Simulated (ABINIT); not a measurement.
A series of runs on TiO2 (Rutile).

It takes space group P4_2/mnm (No. 136, tetragonal). The conventional cell has a = 4.592 Å, b = 4.592 Å, c = 2.957 Å, α = 90.00°, β = 90.00°, γ = 90.00°. Nearest to Ti lie 6 O at 1.95 to 1.98 Å. Nearest to O lie 3 Ti at 1.95 to 1.98 Å. Farther neighbours and most contacts between anions are not listed.

```cif
data_structure
_symmetry_space_group_name_H-M 'P 1'
_symmetry_Int_Tables_number 1
_cell_length_a 4.5922
_cell_length_b 4.5922
_cell_length_c 2.9574
_cell_angle_alpha 90.000
_cell_angle_beta 90.000
_cell_angle_gamma 90.000
_cell_volume 62.37
loop_
_atom_site_label
_atom_site_type_symbol
_atom_site_fract_x
_atom_site_fract_y
_atom_site_fract_z
_atom_site_occupancy
Ti1 Ti 0.00000 0.00000 0.00000 1
Ti2 Ti 0.50000 0.50000 0.50000 1
O3 O 0.30421 0.30421 0.00000 1
O4 O 0.19579 0.80421 0.50000 1
O5 O 0.69579 0.69579 0.00000 1
O6 O 0.80421 0.19579 0.50000 1
```

Geometry: measured (diffraction), ions relaxed with PBE. The runs that relaxed it are not among those shown.

Gaps on the mesh. One mesh (4×4×4), Godby-Needs plasmon pole, bands up to a fixed energy, so that their count changes with the cell; biaxial strain per length. The ions were relaxed in each strained cell. Program: ABINIT 10.8.3.

| run | strain (%) | PBE gap (eV) | G0W0 gap (eV) |
| --- | --- | --- | --- |
| -2 % | -2 | 1.933 | 3.456 |
| +0 % | 0 | 1.888 | 3.376 |
| +1 % | 1 | 1.885 | 3.358 |
| +2 % | 2 | 1.893 | 3.345 |

**Question.** Fit the last column against the strain by a parabola and predict the withheld run, -1 % (strain = -1). How good is the prediction?

A parabola y = a + b x + c x² by least squares on 4 rows; the slopes between neighbouring rows, -0.0400, -0.0180 and -0.0130 eV per %, show how far the series bends.

G0W0: 3.378 −0.0275 x +0.0058 x² eV, with an r.m.s. residual of 0.001 eV. It predicts 3.411 eV; the run gave 3.411 eV, a miss of +0.000 eV, 0 % of the range of the series. The prediction is good.

At zero strain the slopes are −10 (PBE) and −27 (G0W0) meV per %.

Limits: not at the basis limit; coarse k mesh.

Wall times in the study that this comes from, which may hold more runs than are used here (ABINIT, PBE, TiO2, 6 atoms, cutoff 38 Ha), all on 4 MPI ranks of Arm Neoverse V1, shared host:

| run | k-mesh | bands | screening cutoff | frequencies | runs | wall time |
| --- | --- | --- | --- | --- | --- | --- |
| SCF | 4×4×8 | – | – | – | 5 | 52 to 73 s each |
| states at fixed density | 4×4×4 | 88 to 93 | – | – | 5 | 45 to 54 s each |
| screening | 4×4×4 | 80 to 85 | 3.8 Ha | plasmon pole | 5 | 2.3 to 2.4 min each |
| G0W0 self-energy | 4×4×4 | 80 to 85 | 3.8 Ha | plasmon pole | 5 | 5.6 to 6.3 s each |

Each time is that of one step. Some steps read the files of earlier runs, which need not all be listed here.

[Paths, hosts, dates, memory and timing lines, banners, echoed tables and standing remarks are left out of the program output.]

[Logs are printed without paths, hosts, clocks, repeated set-up lines and the standing remarks that a program may print on its own settings, such as how far it seeks lower states.]

[Runs of the session that timed out or met a known fault of the program may be left out.]

[Hosts, paths, dates, database ids (printed as entryN), source tags and the programs' standing remarks are cut or masked in the printed files.]

[G0W0 gaps are taken among the corrected bands and points alone; a level outside them can change the order at an edge.]

[Where the unnamed code stands beside ABINIT at settings called matched, ABINIT's density can come from a denser mesh and the files from another edition; pairs whose starting gaps differed by over 0.03 eV were left out, so agreement reads better than it is.]
